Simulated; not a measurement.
# RbCl (Fm-3m): the HSE06 gap against the k mesh of the hybrid

How far can the k mesh of the hybrid be lowered for the gap of RbCl (Fm-3m)?

Program: the unnamed code. Level of theory: DFT, HSE06, plane waves, PAW; PAW set soft_1. Results are calculated unless marked as measured.

## 1. The starting structure

It takes space group Fm-3m (No. 225, cubic). Conventional cell: a = 6.579 Å, b = 6.579 Å, c = 6.579 Å, α = 90.00°, β = 90.00°, γ = 90.00°. Nearest to Rb lie 6 Cl at 3.29 Å. Nearest to Cl lie 6 Rb at 3.29 Å. Farther neighbours and most contacts between anions are not listed.

The cell and positions come from the Crystallography Open Database and are kept as given unless a step says otherwise.

## 2. k mesh of the hybrid: 2×2×2

input.yaml

```yaml
crystal:
  lattice:
    - [0.0, 3.2895, 3.2895]
    - [3.2895, 0.0, 3.2895]
    - [3.2895, 3.2895, 0.0]
  atoms:
    - { symbol: Rb, position: [0.0, 0.0, 0.0] }
    - { symbol: Cl, position: [0.5, 0.5, 0.5] }
kpoints:
  mp_grid: { grid: [2, 2, 2] }
  band_path:
    path:
      - [0.0, 0.0, 0.0]
      - [0.5, 0.0, 0.5]
      - [0.625, 0.25, 0.625]
      - [0.375, 0.375, 0.75]
      - [0.5, 0.5, 0.5]
      - [0.5, 0.25, 0.75]
    npoints: 1
hamiltonian:
  xc: hse06
  pseudopotentials: { kind: paw, paw: { folder: soft_1 } }
scf:
  occupations: { method: fixed }
  n_extra_bands: 4
output:
  eigenvalues: true
```

Run with:

```bash
dft run input.yaml --threads 24 --pin off --max-ram 82944MiB --backend cuda --events-out ev --progress --plain --runs-dir out --devices 1 --max-vram 78GiB
```

Numbers of over 12 decimals in the logs are rounded to 6 here.

Log:

```text
scf.n_extra_bands = 4 over 8 filled bands (N_el = 16.0): the run solves 12 bands
exact exchange: scf.exx.singularity resolves to wigner_seitz, which cuts the screened interaction at the faces of the exchange supercell's Wigner-Seitz cell, so that each pair interacts once, at the shortest of its separations (the periodic images that this leaves out come, for a point-like exchange hole, to about 0.029 eV on a filled level). The cut falls within the interaction's reach, and what an exchange supercel [...]
GPUs: using 1 of 1 available (devices: 1).
Engine: dft, aarch64-unknown-linux-gnu
Pseudopotentials: kind: paw
Pseudopotential: Rb, paw, valence charge 9, recommended cutoff 420 eV (normal), soft_1/Rb.paw
Pseudopotential: Cl, paw, valence charge 7, recommended cutoff 420 eV (normal), soft_1/Cl.paw
Functional definition: HSE06
  parameter a = 0.25
  parameter omega = 0.11/bohr
  exchange = pbe_x - a*pbe_x_sr(omega) + a*exact_x_sr(omega)
  correlation = pbe_c
davidson cushion auto → on  (no smearing: the cushion is to keep the highest requested band from converging to the state above it; pin scf.eigensolver.cushion to override)
device memory: the entry about to start is reckoned to put 0.9 GiB on a device that reports 171.4 GiB free (of which the cap on the GPU budget leaves the run 78.0 GiB)
GPU FFT provider: cuFFT
GPU libraries: cuBLAS 13.8.1, cuFFT 12.4.0, cuSOLVER 12.3.2
GPU matrix products: emulated (plane waves: as basis.precision tells), large ones in fixed point in workspaces of 1.00 GiB
Crystal: 2 atoms, lattice volume = 71.190 Å³
Basis set: ecut = 420 eV, 1411 PW (Γ)
Bands: 12, of which v1, the nominal top of the filled ones, is band 8 counted from 1 (7 counted from 0)
Symmetry: 48 space group operations
Space group: Fm-3m (ITA 225), of the structure as read, at distance tolerance 4.1e-5 Å
k-points: 3 of 8
Non-local potential: Rb, projectors of the file, l = 0: 3, l = 1: 2, l = 2: 2
Non-local potential: Cl, projectors of the file, l = 0: 2, l = 1: 2, l = 2: 1
PAW form: soft (Blöchl's): semilocal exchange-correlation on the pseudo side does not see the compensation charge
PAW frozen core: Rb, regenerated for the run's functional, and the local potential with it (the file was generated under x = pbe(κ = 0.804, μ = 0.219515), c = pbe(β = 0.066725))
PAW frozen core: Cl, regenerated for the run's functional, and the local potential with it (the file was generated under x = pbe(κ = 0.804, μ = 0.219515), c = pbe(β = 0.066725))
PAW one-centre angular grid: Rb, 110 points (default); XC on 64 Gauss nodes
PAW one-centre angular grid: Cl, 110 points (default); XC on 64 Gauss nodes
Initial density: superposition of atomic densities (chi_scale 0.1, normalization cell, long waves kept (reshape's long-wave potential 0.00 eV rms))
Initial wavefunctions: pseudopotential atomic-orbital guess
GPU buffer pool allocated for 32768 grid points (all kernels)
GPU transforms: local potential and band sums: pruned to the plane-wave sphere, on 30×32×32
Functional: x = pbe(κ = 0.804, μ = 0.219515), c = pbe(β = 0.066725), warm-up for x = pbe(κ = 0.804, μ = 0.219515) + 0.25 (exact − pbe) at short range (hse, ω = 0.207870 Å⁻¹), c = pbe(β = 0.066725); HSE06 as pw.x's `hse` composes it (authors' and Libxc's form: `xc: wpbeh`)
SCF iter   1: F=—  HF=-4351.323003 eV  |F-HF|=—  |Δ(HF+E_count)|=         —  Δρ=3.48e-2  dr2=1.56e0  ethr=1.00e-1  ⟨swp⟩=6.3  Hψ=130  notcnv=0
preconditioner: auto → none  [insulator: Δε(μ)=3.651 eV  Ē_g=13.774 eV  n_scr=14 (ndim 8)  ℏωp=16.5 eV  f_vac=0.000]
iter 2 solved again at ethr=6.78e-4 eV; its pass at ethr=9.76e-3 eV (dr2=1.08e-1 eV) is discarded
SCF iter   2: F=—  HF=-4350.733506 eV  |F-HF|=—  |Δ(HF+E_count)|=   5.89e-1  Δρ=9.11e-3  dr2=1.09e-1  ethr=6.78e-4  ⟨swp⟩=5.0  Hψ=203  notcnv=0
SCF iter   3: F=—  HF=-4350.719965 eV  |F-HF|=—  |Δ(HF+E_count)|=   1.35e-2  Δρ=3.48e-3  dr2=1.12e-2  ethr=6.78e-4  ⟨swp⟩=3.0  Hψ=92  notcnv=0
[...]
Frozen-core exchange: fock
SCF iter   1: F=—  HF=-4353.998479 eV  |F-HF|=—  |Δ(HF+E_count)|=         —  Δρ=2.90e-3  dr2=6.36e-3  ethr=8.48e-5  ⟨swp⟩=4.3  Hψ=135  notcnv=0
preconditioner: auto → none  [insulator: Δε(μ)=6.270 eV  Ē_g=15.679 eV  n_scr=14 (ndim 8)  ℏωp=16.5 eV  f_vac=0.077]
SCF iter   2: F=—  HF=-4353.998980 eV  |F-HF|=—  |Δ(HF+E_count)|=   5.01e-4  Δρ=1.19e-3  dr2=9.05e-4  ethr=3.61e-5  ⟨swp⟩=3.0  Hψ=94  notcnv=0
SCF iter   3: F=—  HF=-4354.000612 eV  |F-HF|=—  |Δ(HF+E_count)|=   1.63e-3  Δρ=2.32e-4  dr2=3.36e-5  ethr=4.83e-6  ⟨swp⟩=4.0  Hψ=111  notcnv=0  defer=1
SCF iter   4: F=—  HF=-4354.000607 eV  |F-HF|=—  |Δ(HF+E_count)|=   5.22e-6  Δρ=4.61e-5  dr2=2.16e-6  ethr=1.59e-7  ⟨swp⟩=4.3  Hψ=103  notcnv=0  defer=1
SCF iter   5: F=-4354.000619 eV  HF=-4354.000619 eV  |F-HF|=8.40e-8  |Δ(HF+E_count)|=   1.27e-5  Δρ=1.82e-5  dr2=2.17e-7  ethr=7.27e-9  ⟨swp⟩=5.7  Hψ=133  notcnv=0
SCF 2 stopped early in 5 iterations: F = -4354.000619 eV  dr2 = 2.17e-7
hybrid outer 1: dexx = +1.655e-3 eV, tail = 2.21e-6 eV
GPU FFT provider: cuFFT
GPU libraries: cuBLAS 13.8.1, cuFFT 12.4.0, cuSOLVER 12.3.2
GPU matrix products: emulated (plane waves: as basis.precision tells), large ones in fixed point in workspaces of 1.00 GiB
GPU buffer pool allocated for 32768 grid points (all kernels)
GPU transforms: local potential and band sums: pruned to the plane-wave sphere, on 30×32×32
Exchange kernel: α = 0.2500, screened, ω = 0.2079 Å⁻¹, Wigner–Seitz truncation, v(0) = 814.6411 eV·Å³, q-mesh 2×2×2, nearest image of the exchange supercell L = 9.30 Å, pair-density grid 18×18×18, without the augmentation charges, whose exchange is taken in its separable form by FFT convolution over the k-point mesh (sized by the pseudopotential files, 27×27×27 at the most), smooth part of the exact exchange by density-matrix convolution in up to 232.6 MiB of GPU memory as planned if the GPU has room (build and FFT work areas not counted)
Frozen-core exchange: fock
SCF iter   1: F=—  HF=-4354.000615 eV  |F-HF|=—  |Δ(HF+E_count)|=         —  Δρ=1.15e-5  dr2=4.05e-8  ethr=6.92e-8  ⟨swp⟩=3.7  Hψ=100  notcnv=0
preconditioner: auto → none  [insulator: Δε(μ)=6.298 eV  Ē_g=15.667 eV  n_scr=14 (ndim 8)  ℏωp=16.5 eV  f_vac=0.111]
SCF iter   2: F=-4354.000615 eV  HF=-4354.000615 eV  |F-HF|=1.46e-9  |Δ(HF+E_count)|=   9.23e-9  Δρ=5.87e-6  dr2=7.99e-9  ethr=2.41e-10  ⟨swp⟩=4.3  Hψ=117  notcnv=0
SCF 3 converged in 2 iterations: F = -4354.000615 eV  dr2 = 7.99e-9
hybrid outer 2: dexx = +2.198e-8 eV, tail = 1.76e-8 eV, Δε = 9.59e-4 eV (about 9.42e-5 eV left of the loop's levels)
device memory: the entry about to start is reckoned to put 0.3 GiB on a device that reports 171.2 GiB free (of which the cap on the GPU budget leaves the run 78.0 GiB)
NSCF: frozen V_eff on 6 k-points
hybrid SCF converged: 2 outer / 7 inner (+4 warm-up), last move |dexx| = 2.20e-8 eV, tail = 1.76e-8 eV
Stability not checked: this state was not tested for a lower state beside it, because the functional holds exact exchange (a hybrid, or Hartree-Fock), whose exchange loop this test does not read (fock_operator; see scf.lower_state_search)
Free energy (F): -4354.000615 eV
Frozen-core exchange: fock
Harris-Foulkes:  -4354.000615 eV  (|F-HF|=1.46e-9)
Internal energy: -4354.000615 eV  (E = F + TS)
E sigma→0 (E₀):  -4354.000615 eV
Fermi energy:    0.068846 eV
--- Per-component energies (eV) ---
  E_band       = -128.962311
  E_kinetic    = 335.493066
  E_local      = -805.999290  (includes V_loc(G=0)·N_el)
  E_nonlocal   = 217.863436
  E_hartree    = 219.400016
  E_xc         = -187.231076
  E_vxc        = -197.833751  (∫ρ·V_xc dr)
  E_exx        = -35.423097  (= α·E_x^exact, valence–valence)
  E_paw        = -3295.084125  (= ΣΔE_a)
  E_vpaw       = -46.440222  (= ΣTr[D̂ρ^β])
  E_aug_tail   = 0.000092  (compensation charges beyond the density's cutoff)
  E_ewald      = -802.539380
  E_core_change = -0.480256  (= ΣΔE_core)
  E_smearing   = -0.000000  (= −TS)
  E_closure    = 0.000000  (closes the sum)
  Σ components = -4354.000615   (vs F -4354.000615, Δ=-9.09e-13)
--- Band table (eV) ---
  k-point 0: bands = [... 4 lower, -8.3442, 0.0688, 0.0688, 0.0688, 6.3672, 9.4506, 9.4506, 9.4506]
  k-point 1: bands = [... 4 lower, -8.3080, -0.8017, -0.2790, -0.2790, 9.1076, 9.4292, 11.7643, 11.7643]
  k-point 2: bands = [... 4 lower, -8.4512, -0.2521, -0.0333, -0.0333, 7.5528, 9.5717, 11.1527, 11.6933]
```

Wall time 2.6 s (1 × NVIDIA GB200 (shared by 2 runs) with 24 threads of Arm Neoverse V2, shared host); peak memory 1.1 GiB; 6 s of CPU time.

In the SCF lines HF is the Harris–Foulkes energy and dr2 the Hartree energy of the density residual, in eV; the loop may stop once dr2 is under the threshold and the program's other checks hold. Hψ counts applications of the Hamiltonian.

This step gave:

| Property | Result |
| --- | --- |
| gap | 6.298 eV |
| valence top at | Γ |
| conduction bottom at | Γ |
| least direct gap | 6.298 eV |
| exact-exchange fraction | 0.25 |

The gap is direct, at Γ.

## 3. k mesh of the hybrid: 4×4×4

Changes to input.yaml since step 2:

```diff
@@ -9,3 +9,3 @@
 kpoints:
-  mp_grid: { grid: [2, 2, 2] }
+  mp_grid: { grid: [4, 4, 4] }
   band_path:
```

Log:

```text
[...]
GPUs: using 1 of 1 available (devices: 1).
[...]
GPU FFT provider: cuFFT
GPU libraries: cuBLAS 13.8.1, cuFFT 12.4.0, cuSOLVER 12.3.2
[...]
Crystal: 2 atoms, lattice volume = 71.190 Å³
Basis set: ecut = 420 eV, 1411 PW (Γ)
Bands: 12, of which v1, the nominal top of the filled ones, is band 8 counted from 1 (7 counted from 0)
[... 1 set-up line as in the run before ...]
[...]
k-points: 8 of 64
[...]
Internal energy: -4354.037182 eV  (E = F + TS)
E sigma→0 (E₀):  -4354.037182 eV
Fermi energy:    0.040625 eV
[...]
--- Band table (eV; the first three rows and the last of 8) ---
  k-point 0: bands = [... 4 lower, -8.3335, 0.0406, 0.0406, 0.0406, 6.3394, 9.4432, 9.4432, 9.4432]
  k-point 1: bands = [... 4 lower, -8.3165, -0.4429, -0.1403, -0.1403, 7.6240, 9.1676, 10.2360, 10.2360]
  k-point 2: bands = [... 4 lower, -8.3000, -0.8443, -0.3103, -0.3103, 9.0846, 9.4129, 11.7619, 11.7619]
  k-point 7: bands = [... 4 lower, -8.3163, -0.4178, -0.2048, -0.2048, 9.0542, 9.0542, 10.8773, 10.9476]
[key lines of the parts left out:]
Free energy (F): -4354.037182 eV
```

Elapsed: 3.1 s, on 1 × NVIDIA GB200 (shared by 2 runs) with 24 threads; peak memory 1.1 GiB.

This step gave:

* gap: 6.299 eV
* valence top at: Γ
* conduction bottom at: Γ
* least direct gap: 6.299 eV

The gap is 6.299 eV, +0.001 eV from the run before at this level.

## 4. k mesh of the hybrid: 6×6×6

Changes to input.yaml since step 3:

```diff
@@ -9,3 +9,3 @@
 kpoints:
-  mp_grid: { grid: [4, 4, 4] }
+  mp_grid: { grid: [6, 6, 6] }
   band_path:
```

Log:

```text
[...]
GPUs: using 1 of 1 available (devices: 1).
[...]
GPU FFT provider: cuFFT
GPU libraries: cuBLAS 13.8.1, cuFFT 12.4.0, cuSOLVER 12.3.2
[...]
Crystal: 2 atoms, lattice volume = 71.190 Å³
Basis set: ecut = 420 eV, 1411 PW (Γ)
Bands: 12, of which v1, the nominal top of the filled ones, is band 8 counted from 1 (7 counted from 0)
[... 1 set-up line as in the run before ...]
[...]
k-points: 16 of 216
[...]
Internal energy: -4354.037250 eV  (E = F + TS)
E sigma→0 (E₀):  -4354.037250 eV
Fermi energy:    0.040546 eV
[...]
--- Band table (eV; the first three rows and the last of 16) ---
  k-point 0: bands = [... 4 lower, -8.3335, 0.0405, 0.0405, 0.0405, 6.3393, 9.4432, 9.4432, 9.4432]
  k-point 1: bands = [... 4 lower, -8.3249, -0.2145, -0.0514, -0.0514, 6.9686, 9.2366, 9.8029, 9.8029]
  k-point 2: bands = [... 4 lower, -8.3082, -0.6516, -0.2267, -0.2267, 8.3279, 9.2121, 10.8030, 10.8030]
  k-point 15: bands = [... 4 lower, -8.3478, -0.3322, -0.2540, -0.1431, 8.2596, 9.9701, 10.3315, 11.4403]
[key lines of the parts left out:]
Free energy (F): -4354.037250 eV
```

It took 5 s on 1 × NVIDIA GB200 (shared by 2 runs) with 24 threads; peak memory 1.2 GiB.

This step gave:

```
gap                  : 6.299 eV
valence top at       : Γ
conduction bottom at : Γ
least direct gap     : 6.299 eV
```

The gap is 6.299 eV, as in the run before at this level.

## 5. The series

Differences are against the last row; a negative gap means that bands overlap, and a run with a band path holds that path's time. Times are wall times on 1 × NVIDIA GB200 (shared by 2 runs) with 24 threads of Arm Neoverse V2, shared host, good to a factor of about two.

```csv
k mesh of the hybrid,gap (eV),direct gap (eV),gap error (eV),energy error (meV/atom),irreducible k,time
2×2×2,6.298,6.298,−0.0004,+18.3,3,2.6 s
4×4×4,6.299,6.299,+0.0001,+0.0,8,3.1 s
6×6×6,6.299,6.299,+0.000,+0.0,16,5 s
```

## 6. What came out

```json
{
  "2×2×2": "6.298 eV",
  "4×4×4": "6.299 eV",
  "6×6×6": "6.299 eV"
}
```

In words: The gap holds to 0.02 eV from 2×2×2 on, the cheapest setting tried. At 2×2×2 the gap is off by −0.0004 eV and the energy by +18 meV/atom. The gap is read over the mesh and added points near the edges, so meshes differ mainly through the density and, for a hybrid, the exchange operator.

[Paths, hosts, dates, memory and timing lines, banners, echoed tables and standing remarks are left out of the program output.]

[Logs are printed without paths, hosts, clocks, repeated set-up lines and the standing remarks that a program may print on its own settings, such as how far it seeks lower states.]

[Runs of the session that timed out or met a known fault of the program may be left out.]

[Cells called generated may have been cut or substituted from an entry of the Crystallography Open Database or the Materials Project.]

[Hosts, paths, dates, database ids (printed as entryN), source tags and the programs' standing remarks are cut or masked in the printed files.]
